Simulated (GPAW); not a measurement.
Computed results, one entry a study.

```
! title: SrGaGeH (P3m1): G0W0 with GPAW, start to end
! method: DFT, LDA, plane waves, PAW (and 1 further level or step)
! program: GPAW 26.7.0
! settings of one run: cutoff 600 eV, GPAW PAW setups 1.2.1 data release, 3×3×2 k-mesh, nbands 274
! cost: 3 runs, 64 s in all on 4 MPI ranks of Arm Neoverse V1, shared host (the runs of this entry)
! notes: The cell and positions come from the Crystallography Open Database and are kept as given unless a step says otherwise. Limits: no spin-orbit coupling. Bands and cutoff are finite, so the gap is not at the basis limit. The miss can reach some tenths of an eV and take either sign; the mesh is an error of its own. The 3×3×2 mesh is coarse for this cell, which bears on the long-range parts of exchange and screening.
! LDA gap: 0.22 eV, direct
! G0W0 gap on the mesh: 1.29 eV
! GW settings: 3×3×2 mesh, 122 bands, screening to 78 eV, Godby-Needs plasmon pole
! known limits: not at the basis limit; no spin-orbit coupling; coarse k mesh
CELL_PARAMETERS angstrom
4.25020 0.00000 0.00000
-2.12510 3.68078 0.00000
0.00000 0.00000 5.02070
ATOMIC_POSITIONS crystal
Sr 0.33333 0.66667 0.00000
Ga 0.00000 0.00000 0.55670
Ge 0.66667 0.33333 0.43520
H 0.00000 0.00000 0.90670
```

[Paths, hosts, dates, memory and timing lines, banners, echoed tables and standing remarks are left out of the program output.]

[Logs are printed without paths, hosts, clocks, repeated set-up lines and the standing remarks that a program may print on its own settings, such as how far it seeks lower states.]

[Runs of the session that timed out or met a known fault of the program may be left out.]

[Hosts, paths, dates, database ids (printed as entryN), source tags and the programs' standing remarks are cut or masked in the printed files.]
